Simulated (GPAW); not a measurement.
## How CaCu2S2 absorbs and reflects light

Aim: the dielectric function of CaCu2S2, and the optical constants that follow from it.

Method: DFT, LDA, plane-wave PAW (GPAW data sets), scalar-relativistic, RPA, optical limit, in GPAW 26.7.0.

Report form: the programs' logs are mostly left out.

## Step 1: Set-up

It takes space group P-3m1 (No. 164, trigonal). Conventional cell: a = 3.940 Å, b = 3.940 Å, c = 6.523 Å, α = 90.00°, β = 90.00°, γ = 120.00°. Nearest to Cu lie 4 S at 2.41 Å. Nearest to Ca lie 6 S at 2.81 Å. Nearest to S lie 4 Cu at 2.41 Å and 3 Ca at 2.81 Å. Farther neighbours and most contacts between anions are not listed.

Coordinates:

```cif
data_structure
_symmetry_space_group_name_H-M 'P 1'
_symmetry_Int_Tables_number 1
_cell_length_a 3.9400
_cell_length_b 3.9400
_cell_length_c 6.5230
_cell_angle_alpha 90.000
_cell_angle_beta 90.000
_cell_angle_gamma 120.000
_cell_volume 87.69
loop_
_atom_site_label
_atom_site_type_symbol
_atom_site_fract_x
_atom_site_fract_y
_atom_site_fract_z
_atom_site_occupancy
Cu1 Cu 0.66667 0.33333 0.62351 1
Cu2 Cu 0.33333 0.66667 0.37649 1
Ca3 Ca 0.00000 0.00000 0.00000 1
S4 S 0.66667 0.33333 0.25370 1
S5 S 0.33333 0.66667 0.74630 1
```

## Step 2: Ground state

The self-consistent density comes first; it also tells whether there is a gap, which decides the occupations and the need for a Drude term.

This step: DFT, LDA, plane-wave PAW (GPAW data sets), scalar-relativistic, ground state (GPAW 26.7.0).

Contents of gs.py:

```python
from ase import Atoms
from ase.dft.bandgap import bandgap
from gpaw import GPAW, PW, FermiDirac

atoms = Atoms(['Cu', 'Cu', 'Ca', 'S', 'S'],
              cell=[[3.939999960606, 0.000000000000, 0.000000000000],
                    [-1.969999980303, 3.412140056795, 0.000000000000],
                    [0.000000000000, 0.000000000000, 6.523000000000]],
              scaled_positions=[[0.666666666667, 0.333333333333, 0.623510000000],
                                [0.333333333333, 0.666666666667, 0.376490000000],
                                [0.000000000000, 0.000000000000, 0.000000000000],
                                [0.666666666667, 0.333333333333, 0.253700000000],
                                [0.333333333333, 0.666666666667, 0.746300000000]],
              pbc=[True, True, True])
atoms.calc = GPAW(mode=PW(500), xc='LDA', kpts={'size': (9, 9, 4), 'gamma': True},
                  occupations=FermiDirac(0.05), maxiter=150, txt='gs.txt')
print('energy (eV)', atoms.get_potential_energy())
print('Fermi level (eV)', atoms.calc.get_fermi_level())
print('valence electrons', atoms.calc.get_number_of_electrons())
print('gap (eV)', bandgap(atoms.calc, output=None)[0])
print('direct gap (eV)', bandgap(atoms.calc, direct=True, output=None)[0])
atoms.calc.write('gs.gpw')
```

Command:

```
$ OMP_NUM_THREADS=1 python gs.py
```

It took 57 s on 1 thread of Arm Neoverse V2, shared host; peak memory 0.22 GiB.

Read-outs, printed or worked out from the files:

```
energy                 : -25.92 eV
Fermi energy           : 6.729 eV
gap on the k-mesh      : 0.9703 eV
direct gap on the mesh : 0.9703 eV
electrons              : 44
```

There is a gap, 0.97 eV on this mesh (points off the mesh can give less), so no carriers' term is needed.

## Step 3: Bands for the response

The response needs many more empty bands than the density does.

This step: DFT, LDA, plane-wave PAW (GPAW data sets), scalar-relativistic, bands at fixed density (GPAW 26.7.0).

Contents of nscf.py:

```python
from ase.dft.bandgap import bandgap
from gpaw import GPAW, FermiDirac

calc = GPAW('gs.gpw').fixed_density(kpts={'size': (12, 12, 6), 'gamma': True}, nbands=58, convergence={'bands': 52},
                                    occupations=FermiDirac(0.001), txt='nscf.txt')
print('gap (eV)', bandgap(calc, output=None)[0])
print('direct gap (eV)', bandgap(calc, direct=True, output=None)[0])
print('top band over the Fermi level (eV)', min(calc.get_eigenvalues(kpt=k)[51] for k in range(len(calc.get_ibz_k_points()))) - calc.get_fermi_level())
calc.write('full.gpw', mode='all')
```

Command:

```
$ OMP_NUM_THREADS=1 python nscf.py
```

It took 4.8 min on 1 thread; peak memory 0.44 GiB.

## Step 4: Dielectric function, RPA

Transitions between filled and empty bands, summed over the zone, give the optical response, so mesh, band count and broadening shape it.

The induced potential is part of this response.

This step: DFT, LDA, plane-wave PAW (GPAW data sets), scalar-relativistic, RPA, optical limit (GPAW 26.7.0).

Contents of df.py:

```python
from gpaw.response.df import DielectricFunction

df = DielectricFunction('full.gpw', frequencies={'type': 'nonlinear', 'domega0': 0.03, 'omega2': 8},
                        ecut=30,
                        eta=0.1,
                        nbands=52,
                        txt='df.txt')
for direction in ['x', 'z']:
    df.get_dielectric_function(xc='RPA', direction=direction, filename=f'df_{direction}.csv')
```

Command:

```
$ OMP_NUM_THREADS=1 python df.py
```

Wall time 46 s (1 thread); peak memory 0.31 GiB.

This step gave:

```
electronic dielectric constant ε∞, mean over x, y and z (by symmetry where fewer were run) : 8.435
```

Some rows of df_x.csv (energy; Re and Im without local fields; Re and Im with them):

```text
0.000000, 9.048308, -0.000000, 8.410334, -0.000000
0.460735, 9.232378, 0.089863, 8.590822, 0.088664
0.943989, 9.805001, 0.902680, 9.149090, 0.932347
1.451455, 10.136844, 1.848023, 9.404087, 1.923475
1.984998, 11.360176, 2.256501, 10.437661, 2.306581
2.546682, 12.302138, 6.249104, 11.044330, 5.801853
3.138794, 8.798375, 8.624055, 7.880445, 7.899137
3.763875, 4.986471, 8.545908, 4.399014, 7.778484
4.424758, 4.339943, 7.112204, 3.845206, 6.522571
5.124608, 2.898636, 5.956742, 2.340251, 5.311999
5.866977, 4.572946, 7.239877, 3.806668, 6.019775
6.655862, 1.531222, 7.732718, 1.543433, 6.539515
7.495775, -0.176742, 6.478709, -0.139494, 5.133604
8.391833, -2.029707, 5.535235, -0.971683, 4.823958
9.349861, -2.744049, 3.153233, -2.069310, 3.400380
10.376517, -1.395434, 1.968143, -1.096066, 1.906110
11.479449, -0.988177, 1.834965, -0.551732, 1.741915
12.667487, -0.954101, 1.207519, -0.648442, 1.352475
13.950874, -0.531476, 0.871727, -0.365362, 0.972355
15.341572, -0.154505, 0.657907, -0.000995, 0.637013
16.853625, -0.039721, 0.537032, 0.168855, 0.652986
18.503643, 0.081734, 0.365379, 0.252420, 0.693013
```

Sum at mesh points, not converged in k; values under the direct gap are tails of Lorentzian lines. The Im ε by photon energy; read off at these points:

```csv
photon energy (eV),E ∥ x,E ∥ z
0.00,0,0
0.50,0.101,0.0849
1.00,0.944,0.503
1.50,1.70,1.83
2.00,2.42,2.39
2.50,5.33,3.54
3.00,7.67,11.3
3.50,8.79,8.01
4.00,7.34,7.24
4.50,6.94,7.08
4.56,7.08,7.03
5.00,5.38,5.98
5.50,4.93,5.52
6.00,6.73,5.56
6.50,6.80,6.09
6.93,7.08,7.20
7.00,6.95,7.21
7.50,5.13,4.38
8.00,5.52,4.76
8.50,4.64,4.32
9.00,4.39,3.75
9.50,2.97,3.14
10.00,2.12,2.30
10.50,1.85,1.94
11.00,1.63,1.75
11.50,1.73,1.84
12.00,1.58,1.66
12.50,1.53,1.58
13.00,1.19,1.45
13.50,1.10,1.14
14.00,0.958,1.04
14.50,0.821,0.875
15.00,0.660,0.826
15.50,0.631,0.880
16.00,0.698,0.966
16.50,0.669,1.02
17.00,0.642,0.956
17.50,0.601,0.833
18.00,0.598,0.622
18.50,0.693,0.579
```

The reflectivity at normal incidence has structure finer than the step of the table below, so its rows give means over 0.5 eV, whole bins alone (the curve runs from 0 to 18.9 eV). Peaks (eV: height): E ∥ x 3.47: 33.8, 7.04: 35.6, 9.55: 44.7, 12.67: 31.4; E ∥ z 2.94: 38.6, 7.21: 39.1, 9.55: 38.4, 13.25: 28.3, 17.61: 21.5.

Sum at mesh points, not converged in k. The reflectivity at normal incidence by photon energy; means over each step:

```csv
photon energy (eV),E ∥ x (%),E ∥ z (%)
0.5,24.3,24.4
1.0,25.3,25.9
1.5,26.6,26.7
2.0,28.3,28.3
2.5,31.9,32.5
3.0,32.8,37.7
3.5,33.1,33.0
4.0,30.6,30.2
4.5,29.4,29.7
5.0,26.9,27.9
5.5,23.7,27.2
6.0,28.4,26.0
6.5,30.7,28.5
7.0,34.3,35.3
7.5,32.0,32.6
8.0,33.1,30.2
8.5,35.4,34.7
9.0,39.5,34.1
9.5,44.1,37.3
10.0,40.0,36.2
10.5,35.7,31.2
11.0,30.9,27.6
11.5,27.8,24.7
12.0,26.8,26.6
12.5,29.5,24.8
13.0,29.0,26.9
13.5,27.6,27.0
14.0,27.4,24.8
14.5,26.2,22.6
15.0,22.8,16.5
15.5,16.3,13.5
16.0,14.0,13.7
16.5,13.2,14.6
17.0,12.2,17.3
17.5,11.2,20.1
18.0,8.87,20.1
18.5,10.3,15.9
```

Sum at mesh points, not converged in k; values under the direct gap are tails of Lorentzian lines. Table of Im ε, E ∥ x by photon energy; read off at these points:

```csv
photon energy (eV),without local fields,with local fields
0.00,0,0
0.50,0.102,0.101
1.00,0.914,0.944
1.50,1.63,1.70
2.00,2.37,2.42
2.50,5.72,5.33
3.00,8.27,7.67
3.50,9.66,8.79
4.00,8.15,7.34
4.50,7.60,6.94
4.56,7.77,7.08
5.00,5.95,5.38
5.50,5.67,4.93
6.00,8.09,6.73
6.50,8.09,6.80
6.93,8.26,7.08
7.00,8.04,6.95
7.50,6.48,5.13
8.00,6.86,5.52
8.50,5.39,4.64
9.00,4.31,4.39
9.50,2.75,2.97
10.00,2.14,2.12
10.50,1.93,1.85
11.00,1.73,1.63
11.50,1.82,1.73
12.00,1.62,1.58
12.50,1.38,1.53
13.00,1.09,1.19
13.50,0.999,1.10
14.00,0.862,0.958
14.50,0.756,0.821
15.00,0.646,0.660
15.50,0.665,0.631
16.00,0.659,0.698
16.50,0.575,0.669
17.00,0.523,0.642
17.50,0.475,0.601
18.00,0.483,0.598
18.50,0.366,0.693
```

The loss function −Im 1/ε at q → 0 has structure finer than the step of the table below, so its rows give means over 1 eV, whole bins alone (the curve runs from 0 to 18.9 eV). Peaks (eV: height): E ∥ x 15.4: 1.60; E ∥ z 14.8: 1.24.

Sum at mesh points, not converged in k; values under the direct gap are tails of Lorentzian lines. The loss function −Im 1/ε at q → 0 by energy loss; means over each step:

```csv
energy loss (eV),E ∥ x,E ∥ z
1,0.00809,0.00775
2,0.0220,0.0202
3,0.0571,0.0555
4,0.105,0.109
5,0.145,0.139
6,0.129,0.154
7,0.156,0.157
8,0.192,0.213
9,0.206,0.247
10,0.324,0.349
11,0.500,0.503
12,0.565,0.554
13,0.696,0.641
14,0.930,0.906
15,1.41,1.18
16,1.43,1.03
17,1.44,1.06
18,1.33,1.57
```

From ε follow the optical constants at some laser and lamp lines:

```csv
wavelength (nm),n x,k x,R (%) x,1/α x,n z,k z,R (%) z,1/α z
1550,3.02,0.058,25.2,2.1 µm,3.01,0.033,25.1,3.8 µm
1064,3.03,0.093,25.4,914 nm,3.08,0.149,26.1,567 nm
800,3.05,0.234,25.8,272 nm,3.01,0.230,25.4,277 nm
450,3.36,1.069,33.3,34 nm,3.77,1.073,36.9,33 nm
405,3.12,1.243,32.6,26 nm,3.26,1.703,38.0,19 nm
308,2.46,1.483,30.5,17 nm,2.34,1.505,30.2,16 nm
193,2.15,1.581,30.8,9.7 nm,2.08,1.426,27.8,11 nm
```

Below the direct gap, k and the depth come from the tails of the Lorentzian lines, not from transitions.

Rows near the edge hang on the gap, which this functional as a rule makes too small, and phonon-assisted absorption is left out.

## Step 5: Outcome

| Property | Result |
| --- | --- |
| electronic dielectric constant ε∞, mean over x, y and z (by symmetry where fewer were run) (RPA) | 8.43 |

What this shows: At this level (LDA, RPA) CaCu2S2 has a mean ε∞ = 8.43 and n = 3.02 at 1550 nm (E ∥ x). On the mesh the gap is 0.97 eV and the least direct gap 0.97 eV. Local fields change the static value along x from 9.05 to 8.41 (-7 %). The static values by axis are 8.41 (x), 8.48 (z). Excitons and phonon-assisted transitions are missing; LDA gaps are as a rule too small, which pulls the onset down and ε∞ up. The curves end at 19 eV, about where the summed bands run out. In this version of GPAW the matrix elements of the optical limit are incomplete, which can lower ε − 1 by up to a tenth where first-row anions or d states rule, and shift it by more in d metals. The sum runs over mesh points 0.16 Å⁻¹ apart with no interpolation, so peaks are partly noise of the mesh; over so small a direct gap single mesh points weigh heavily, so ε∞, n and their changes from run to run can be far off.

[Machine, clock and banner lines and Python warnings are left out of the logs.]

[Logs are printed without paths, hosts, clocks, repeated set-up lines and the standing remarks that a program may print on its own settings, such as how far it seeks lower states.]

[Hosts, paths, dates, database ids (printed as entryN), source tags and the programs' standing remarks are cut or masked in the printed files.]
